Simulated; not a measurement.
# The hydrogen interstitial H_i (bond centre, by F) in NaLaF4 (P1) at charge +1, part 2 of 2

One charge state (+1) of a hydrogen interstitial in NaLaF4 (P1), run in a cell of 72 host atoms with 1 H put in.

Plane-wave PAW DFT, PBEsol; relaxation and single points of a defect supercell at fixed charge in a uniform background.

So far. Step 3 (Levels and charges at this geometry): Under PBEsol at the first k-point of a 2×2×2 shifted mesh, the highest filled state is spread over 12 of 73 atoms, and the lowest empty one, 6.42 eV above it, is spread over 2 of 73 atoms.

### Step 3. Levels and charges at this geometry (continued)

Valence density in the ac plane at fractional y = 0.423, through the centre, with atoms of Na and F within 0.45 Å of it. It is the smooth field of the valence electrons, not physical close to the nuclei.

Values in units of 1e0 e/Å³, 13 rows by 16 columns, each cell a mean:
```
8.2 1.8 0.1 0.5 6.1 4.1 0.4 0.9 1.0 0.4 1.4 1.6 0.2 0.1 0.1 1.6
0.8 0.3 0.0 0.2 1.6 1.1 0.1 0.2 0.2 0.3 3.4 4.2 0.3 0.0 0.0 0.3
0.1 0.2 0.3 0.1 0.1 0.0 0.1 0.4 0.3 0.1 0.4 0.5 0.1 0.3 0.5 0.1
0.2 3.4 4.8 0.4 0.1 0.0 0.2 0.9 0.7 0.4 1.0 0.8 0.3 3.1 4.6 0.4
0.2 2.2 3.0 0.3 2.7 2.9 0.1 0.2 0.2 0.7 1.6 1.4 0.4 1.1 1.5 0.3
0.6 0.2 0.1 0.1 3.8 4.0 0.2 0.5 0.3 0.3 0.8 0.7 0.3 0.1 0.2 0.5
1.2 0.4 0.4 0.5 0.2 0.1 0.5 4.9 2.8 0.2 0.1 0.5 3.6 1.6 0.4 1.1
0.5 0.4 3.7 4.3 0.3 0.0 0.2 1.7 1.0 0.1 0.0 0.7 5.8 2.5 0.2 0.5
0.2 0.2 1.3 1.5 0.2 0.1 0.1 0.1 0.1 0.0 0.0 0.1 0.3 0.2 0.1 0.2
0.7 0.2 0.4 0.3 0.1 1.2 2.6 0.4 0.1 0.7 1.5 0.2 0.0 0.0 0.1 0.9
0.4 0.7 1.5 1.3 0.4 2.5 5.6 0.7 0.2 3.3 8.0 0.9 0.1 0.2 0.1 0.5
0.1 0.6 1.4 1.2 0.3 0.3 0.5 0.3 0.2 0.6 1.2 0.2 2.5 9.6 1.0 0.1
2.2 0.7 0.3 0.3 0.7 0.5 0.3 0.8 1.0 0.3 0.1 0.1 1.5 5.9 0.6 0.5
```
Columns run along a (10.6 Å), rows up along c (9.8 Å). Atoms in or near the plane, at fractional coordinates: Na at (0.30, 0.60), Na at (0.83, 0.08), F at (0.18, 0.39), F at (0.68, 0.89), F at (0.02, 0.97), F at (0.48, 0.47), F at (0.30, 0.94), F at (0.79, 0.44), F at (0.38, 0.21), F at (0.87, 0.71), F at (0.12, 0.70), F at (0.63, 0.19).

### Step 4. One more run at this charge

The first relaxation is repeated from undisplaced atoms, with a change in its input.

Contents of qp1.try0/input.yaml:

```yaml
crystal:
  lattice:
    - [-0.02526621, 8.61811788, 6.22362966]
    - [6.16833309, -4.42122477, 6.15307717]
    - [6.14437863, 4.4282739, -6.15502554]
  atoms:
    - { symbol: Na, position: [0.32437409, 0.41515784, 0.5756916] }
    - { symbol: Na, position: [0.32437409, 0.91515784, 0.0756916] }
[... 16 atom lines left out ...]
    - { symbol: La, position: [0.50200562, 0.24717922, 0.25168542] }
[... 3 atom lines left out ...]
    - { symbol: La, position: [0.66483388, 0.36756009, 0.63344806] }
[... 5 atom lines left out ...]
    - { symbol: F, position: [0.18221622, 0.39138511, 0.38586953] }
[... 5 atom lines left out ...]
    - { symbol: F, position: [0.51866479, 0.19578882, 0.69288619] }
[... 3 atom lines left out ...]
    - { symbol: F, position: [0.52118465, 0.42890785, 0.45898118] }
[... 2 atom lines left out ...]
    - { symbol: F, position: [0.29751168, 0.67192842, 0.6620789] }
[... 6 atom lines left out ...]
    - { symbol: F, position: [0.37697411, 0.19038638, 0.44534775] }
[... 3 atom lines left out ...]
    - { symbol: F, position: [0.37736083, 0.44868851, 0.20915407] }
[... 4 atom lines left out ...]
    - { symbol: F, position: [0.49438018, 0.74550823, 0.50164867] }
[... 2 atom lines left out ...]
    - { symbol: F, position: [0.48159977, 0.48922867, 0.74781073] }
[... 11 atom lines left out ...]
    - { symbol: H, position: [0.42166, 0.422529, 0.518846] }
  host:
    repeats: [1, 1, 1]
    atoms:
      - { symbol: Na, position: [0.32437409, 0.41515784, 0.5756916] }
      - { symbol: Na, position: [0.32437409, 0.91515784, 0.0756916] }
      # ... 70 more atoms of the perfect host
total_charge: 1
basis:
  ecutwfc: 420
  xc_grid: 2
hamiltonian:
  xc: pbesol
kpoints:
  mp_grid: { grid: [1, 1, 1], shift: [0.25, 0.25, 0.25] }
scf:
  occupations: { method: fermi_dirac, width: 0.01 }
  max_iter: 60
output:
  forces: true
  charged_corrections:
    epsilon: [[2.47, 0.0, 0.0], [0.0, 2.5, -0.05], [0.0, -0.05, 2.53]]
    static_epsilon: [[9.07, 0.02, -0.16], [0.02, 10.99, -3.19], [-0.16, -3.19, 13.51]]
    defect_position: [0.42166, 0.422529, 0.518846]
relax:
  f_tol: 0.02
  max_steps: 40
  escape_saddle: false
```

Command:

```console
$ dft run input.yaml --threads 4 --pin off --max-ram 7536MiB --backend cpu --events-out ev --progress --plain --runs-dir out
```

Run time: 3.4 min. Hardware: 4 threads of Intel Xeon 6975P-C (Granite Rapids), shared host; peak memory 2.2 GiB; 12 min of CPU time.

The change under test: symmetric start. Keys that steer the run, such as step limits, occupations and the start, can differ too, as the input shows.

The steps of the relaxation (22 of 25):

```csv
step,energy less that of the first step (eV),largest force component (eV/Å)
1,0.0000,10.1050
2,-2.1184,8.1322
3,-2.5151,15.2202
4,-3.9245,1.8409
6,-4.4698,0.3243
7,-4.5634,0.3952
8,-4.6676,0.8108
9,-4.7373,1.0099
10,-4.8256,0.7869
11,-4.9792,0.4145
12,-5.0483,0.5922
14,-5.0872,0.2225
15,-5.1148,0.1660
16,-5.1417,0.0631
17,-5.1527,0.0303
18,-5.1576,0.0432
19,-5.1605,0.0324
20,-5.1640,0.0229
22,-5.1684,0.0462
23,-5.1696,0.0229
24,-5.1704,0.0157
25,-5.1708,0.0126
```

The atoms that moved most (Å):

```csv
atom,dx,dy,dz,length
Na1,-0.077,0.846,-1.286,1.541
Na5,-0.007,0.751,-1.070,1.307
Na2,-0.111,0.635,-0.923,1.126
H73,0.624,0.388,0.297,0.792
Na6,0.097,0.394,-0.516,0.657
F61,-0.323,-0.315,0.180,0.486
F39,0.183,-0.323,-0.016,0.372
F42,-0.036,-0.079,0.262,0.276
```

With the change (symmetric start) the relaxation ends 0.176 eV above the first.

From the caveats of place-levels on the PBEsol run of this state at a 2×2×2 shifted mesh, each cut to its opening words:

- charge +1: it parts from the run at its places by a charge that spreads by about 4 Å along one vector (1.7 Å or more is wide), by its potential at epsilon [[2.47, 0, 0], [...]
- charge +1: the far atoms show a dipole or second moment of the defect's charge, for which the correction takes or leaves out 0.07 eV: further moments aren't read, and the [...]

The relaxation ends 71 meV an atom lower, with a largest force component of 0.013 eV/Å.

### Step 5. What came out

```yaml
charge: +1
total_moment: none, the run has no spin polarisation
energy_gained_in_the_first_finished_relaxation_of_this_state_as_set_up: 5.33 eV, from the start as set up
largest_displacement_from_the_places_given_at_the_start: 1.29 Å
neighbours_of_h73: F 1.08, F 1.21, Na 2.22, F 2.49, La 2.54, F 2.63 Å
highest_filled_state_at_the_first_k_point: spread over 12 of 73 atoms
lowest_empty_state_at_the_first_k_point: 6.42 eV above it, spread over 2 of 73 atoms
```

At charge +1 the cell relaxes by 5.33 eV from its start (a figure that depends in part on that start) in its first finished relaxation; after the last one (PBEsol) atoms stand up to 1.29 Å from the places given at the start; at the first k-point the highest filled state is spread over 12 of 73 atoms and the lowest empty one lies 6.42 eV above it. place-levels (PBEsol) holds charge +1 at 0 μB, and puts (+1/0) at 5.53 eV (no change of the lowest state) above the valence top, with a gap of 6.55 eV. The energy fell by 5.328 eV from the randomly displaced start; against the sites as typed, H73 ends farthest off, by 1.29 Å, once the mean shift is taken out. H73 ends 1.29 Å from where it was put, so the defect's name tells the start alone. Against a neutral run at the same places, place-levels reads the difference in charge as wide (3.97 Å where it is widest against the cell, wide from 1.66 Å); the carrier so read can be that of either run. With the change (symmetric start) the relaxation ends 0.176 eV above the first. What this leaves open: PBEsol makes the gap too small and tends to spread out bound carriers; spin–orbit coupling, which can matter with heavy atoms, is left out.

[Logs are printed without paths, hosts, clocks, repeated set-up lines and the standing remarks that a program may print on its own settings, such as how far it seeks lower states.]

[Hosts, paths, dates, database ids (printed as entryN), source tags and the programs' standing remarks are cut or masked in the printed files.]

[A defect's name tells the site on which it was built; relaxed atoms can leave that site.]

[For some hosts the program warned that the k-mesh of the response run may be too coarse for force constants and the static dielectric constant; such warnings are not shown here.]
